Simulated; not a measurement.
# How many bands does the GW gap of VAg3O4 (C2/c) need?, part 2 of 2

Wanted: a G0W0 gap for VAg3O4 (C2/c) that is converged in bands and cutoff, or an estimate of the limit.

G0W0 on LDA, plane waves, PAW. Known limits of the many-body steps: not at the basis limit; no spin polarisation; d shell near the gap, gap tends to lie low; d states lean on the start; no spin-orbit coupling; coarse k mesh.

So far. Step 4 (972 empty bands, screening to 150 eV): Against the run with 4×4×2 mesh, 452 empty bands, screening to 90 eV, the gap moves by +0.06 eV. Step 5 (Changing the k mesh: 2×2×2 mesh, 452 empty bands …): Against the run with 4×4×2 mesh, 452 empty bands, screening to 90 eV, the gap moves by +0.10 eV, while the start moved by +0.10 eV. A band edge is found at another k point on this mesh.

In doubt: the elements are of a kind flagged for part-filled d or f shells, though by formal charges that shell is empty here, so the flag may not apply.

## 6. Changing the frequency model: 4×4×2 mesh, 452 empty bands, screening to 90 eV, plasmon pole

A plasmon pole stands in for the full frequency dependence of the screening; this run shows what that costs in accuracy.

input.yaml

```yaml
crystal:
  lattice:
    - [5.08835, -2.48935, 0.0]
    - [5.08835, 2.48935, 0.0]
    - [-4.4278563185, 0.0, 9.2053392351]
  atoms:
    - { symbol: V, position: [0.53616, 0.46384, 0.25] }
    - { symbol: V, position: [0.46384, 0.53616, 0.75] }
    - { symbol: Ag, position: [0.21932, 0.30098, 0.40231] }
    - { symbol: Ag, position: [0.69902, 0.78068, 0.09769] }
    - { symbol: Ag, position: [0.78068, 0.69902, 0.59769] }
    - { symbol: Ag, position: [0.30098, 0.21932, 0.90231] }
    - { symbol: Ag, position: [0.0, 0.0, 0.0] }
    - { symbol: Ag, position: [0.0, 0.0, 0.5] }
    - { symbol: O, position: [0.85462, 0.38242, 0.21073] }
    - { symbol: O, position: [0.61758, 0.14538, 0.28927] }
    - { symbol: O, position: [0.14538, 0.61758, 0.78927] }
    - { symbol: O, position: [0.38242, 0.85462, 0.71073] }
    - { symbol: O, position: [0.24073, 0.57213, 0.1027] }
    - { symbol: O, position: [0.42787, 0.75927, 0.3973] }
    - { symbol: O, position: [0.75927, 0.42787, 0.8973] }
    - { symbol: O, position: [0.57213, 0.24073, 0.6027] }
kpoints:
  mp_grid: { grid: [4, 4, 2] }
hamiltonian:
  xc: lda
scf:
  occupations: { method: fixed }
gw:
  n_empty_bands: 452
  ecut_chi: 90
  qp_bands: [v4, c4]
  qp_kpoints: band_edges
  screening: { model: godby_needs }
```

Launch:

```console
$ dft run input.yaml --threads 24 --pin off --max-ram 82944MiB --backend cuda --events-out ev --progress --plain --runs-dir out --devices 1 --max-vram 78GiB
```

Numbers of over 12 decimals in the logs are rounded to 6 here.

The log of the run:

```text
GPUs: using 1 of 1 available (devices: 1).
[...]
Crystal: 16 atoms, lattice volume = 233.202 Å³
Basis set: ecut = 420 eV, 4553 PW (Γ)
Bands: 113, of which v1, the nominal top of the filled ones, is band 94 counted from 1 (93 counted from 0)
Symmetry: 4 space group operations
[...]
k-points: 14 of 32
[...]
7    96     10.9525   -15.2744    -4.8817   -21.5231  0.7872    12.3288    12.3194  root
     7    97     11.3107   -16.0782    -5.5903   -23.2744  0.7728    12.9326    12.9166  root
[...]
13    95     10.9902   -14.4697    -5.1053   -20.9335  0.7881    12.3587    12.3487  root
    13    96     10.9902   -14.4697    -5.1053   -20.9335  0.7881    12.3587    12.3487  root
    13    97     11.1755   -15.0265    -3.7237   -19.8234  0.7997    12.2537    12.2487  root
    13    98     11.1755   -15.0265    -3.7237   -19.8234  0.7997    12.2537    12.2487  root
[key lines of the parts left out:]
SCF converged after 10 iterations
```

Elapsed: 18 s, on 1 × NVIDIA GB200 (shared by 2 runs) with 24 threads of Arm Neoverse V2, shared host; peak memory 3.1 GiB; 2.4 min of CPU time.

Numbers from this step:

| Item | Value |
| --- | --- |
| bands summed | 546 |
| plasmon-pole fit frequency | 33.34 eV |
| RPA ε∞ on this mesh (eigenvalues) | 6.298, 6.312, 7.240 |
| plane waves in the screening matrix | 451 |
| G0W0 gap on the mesh | 1.620 eV |
| k of the valence top | 0.25, -0.25, 0 |
| k of the conduction bottom | 0, 0, 0 |
| starting gap on the mesh | 0.8578 eV |
| least direct G0W0 gap on the computed points | 2.169 eV |

Against the run with 4×4×2 mesh, 452 empty bands, screening to 90 eV, the gap moves by −0.005 eV.

## 7. Changing the files: 4×4×2 mesh, 452 empty bands, screening to 90 eV, hard PAW files

Other atomic data (hard PAW) test the pseudisation: the cutoff goes from 420 to 930 eV, with the same valence electrons.

input.yaml, as its differences from that of step 6:

```diff
@@ -26,2 +26,3 @@
   xc: lda
+  pseudopotentials: { kind: paw, source: dft }
 scf:
@@ -33,2 +34,2 @@
   qp_kpoints: band_edges
-  screening: { model: godby_needs }
+  screening: { model: contour_deformation }
```

The log of the run:

```text
GPUs: using 1 of 1 available (devices: 1).
[...]
Crystal: 16 atoms, lattice volume = 233.202 Å³
Basis set: ecut = 930 eV, 15011 PW (Γ)
Bands: 113, of which v1, the nominal top of the filled ones, is band 94 counted from 1 (93 counted from 0)
Symmetry: 4 space group operations
[...]
k-points: 14 of 32
[...]
11    98     12.4593   -17.1128    -5.9810   -24.4593  0.6783    13.9267    13.8247  root ?
[...]
12    98     12.2729   -16.5669    -6.2920   -24.2885  0.6806    13.8087    13.7025  root ?
[...]
13    95     11.7523   -14.4521    -5.2686   -20.9146  0.7217    13.0115    12.9461  root
    13    96     11.7523   -14.4521    -5.2686   -20.9146  0.7217    13.0115    12.9461  root
    13    97     11.9378   -15.0048    -3.8442   -19.8017  0.7380    12.9211    12.8905  root
    13    98     11.9378   -15.0048    -3.8442   -19.8017  0.7380    12.9211    12.8905  root
[key lines of the parts left out:]
SCF converged after 13 iterations
```

The job ended after 52 s (1 × NVIDIA GB200 (shared by 2 runs) with 24 threads; peak memory 4.9 GiB; 2.1 min of CPU time).

Numbers from this step:

* bands summed: 546
* RPA ε∞ on this mesh (eigenvalues): 6.295, 6.310, 7.236
* plane waves in the screening matrix: 451
* G0W0 gap on the mesh: 1.633 eV
* k of the valence top: 0.25, -0.25, 0
* k of the conduction bottom: 0, 0, 0
* starting gap on the mesh: 0.8606 eV
* least direct G0W0 gap on the computed points: 2.190 eV

Against the run with 4×4×2 mesh, 452 empty bands, screening to 90 eV, the gap moves by +0.008 eV.

## 8. Side by side

Times are wall times on 1 × NVIDIA GB200 (shared by 2 runs) with 24 threads of Arm Neoverse V2, shared host, good to a factor of about two.

```csv
mesh,files,frequency,bands summed,cutoff (eV),start (eV),G0W0 (eV),time,host memory (GiB)
4×4×2,default PAW,contour deformation,253,45,0.858,1.599,10 s,1.7
4×4×2,default PAW,contour deformation,546,90,0.858,1.624,20 s,2.6
4×4×2,default PAW,contour deformation,1066,150,0.858,1.682,55 s,5.1
2×2×2,default PAW,contour deformation,546,90,0.957,1.722,5 s,1.8
4×4×2,default PAW,plasmon pole,546,90,0.858,1.620,18 s,3.1
4×4×2,hard PAW,contour deformation,546,90,0.861,1.633,52 s,4.9
```

The parts of the quasiparticle energy at the two band edges (eV; QP = start + Σx + Σc − Vxc):

```csv
run,edge,start,Σx,Σc,Vxc,Z,QP
253 bands,valence top,9.45,-31.02,4.45,-26.71,0.72,9.59
253 bands,conduction bottom,10.31,-18.24,-2.12,-21.24,0.75,11.19
546 bands,valence top,9.45,-31.02,4.26,-26.71,0.72,9.40
546 bands,conduction bottom,10.31,-18.24,-2.28,-21.24,0.75,11.02
1066 bands,valence top,9.45,-31.02,4.05,-26.71,0.71,9.19
1066 bands,conduction bottom,10.31,-18.24,-2.43,-21.24,0.74,10.87
```

## 9. What came out

* 253 bands, 45 eV: 1.599 eV
* 546 bands, 90 eV: 1.624 eV
* 1066 bands, 150 eV: 1.682 eV
* estimated limit in bands and cutoff: 1.74 eV
* mesh and start: 4×4×2, LDA

A line in one over the bands through the two highest rungs gives 1.74 eV, +0.06 eV from the top rung; the pair below gives 1.65 eV, so the estimate is still climbing. The rungs stand 0.14 eV (253 bands), 0.12 eV (546 bands) and 0.06 eV (1066 bands) from it. From 253 to 1066 bands the gap moves by +0.08 eV while the time grows 5.3-fold. Σc changes by −0.40 eV at the valence top and −0.32 eV at the conduction bottom, so the levels themselves move more than the gap between them. On the 2×2×2 mesh in place of 4×4×2 the gap differs by +0.10 eV, of which +0.10 eV is already in the start. The plasmon-pole model gives −0.005 eV against contour deformation, 1 % of the correction, and saved no time in this program. Hard PAW files move the gap by +0.01 eV at equal bands and cutoff, +0.003 eV of it in the start. The 4×4×2 mesh misses a band edge: over a band path and its finer mesh (run apart) the LDA gap is 0.81 eV, so the G0W0 gap over the zone may lie about 0.04 eV below its value on the mesh. The 4×4×2 mesh is coarse for this cell (its supercell is 20 Å along the shortest edge). The RPA ε∞ on it, from the LDA start, is 6.25, 6.27 and 7.20; such meshes misread the long-range screening, most where the gap is narrow. The runs have no spin polarisation. For a closed low-spin shell that is the natural state; where a d or f shell is open it is a constraint, and the gap is then not the crystal's own. A d shell, filled or nearly so, lies near the gap. One-shot GW converges very slowly in bands there, not always from below, and on a semilocal start the gap tends to come out low; starts rich in exact exchange can overshoot instead. With d states at the gap, one-shot GW leans hard on its start. The many-body steps are scalar-relativistic: spin-orbit coupling is not in them.

[Paths, hosts, dates, memory and timing lines, banners, echoed tables and standing remarks are left out of the program output.]

[Logs are printed without paths, hosts, clocks, repeated set-up lines and the standing remarks that a program may print on its own settings, such as how far it seeks lower states.]

[Runs of the session that timed out or met a known fault of the program may be left out.]

[Cells called generated may have been cut or substituted from an entry of the Crystallography Open Database or the Materials Project.]

[Hosts, paths, dates, database ids (printed as entryN), source tags and the programs' standing remarks are cut or masked in the printed files.]
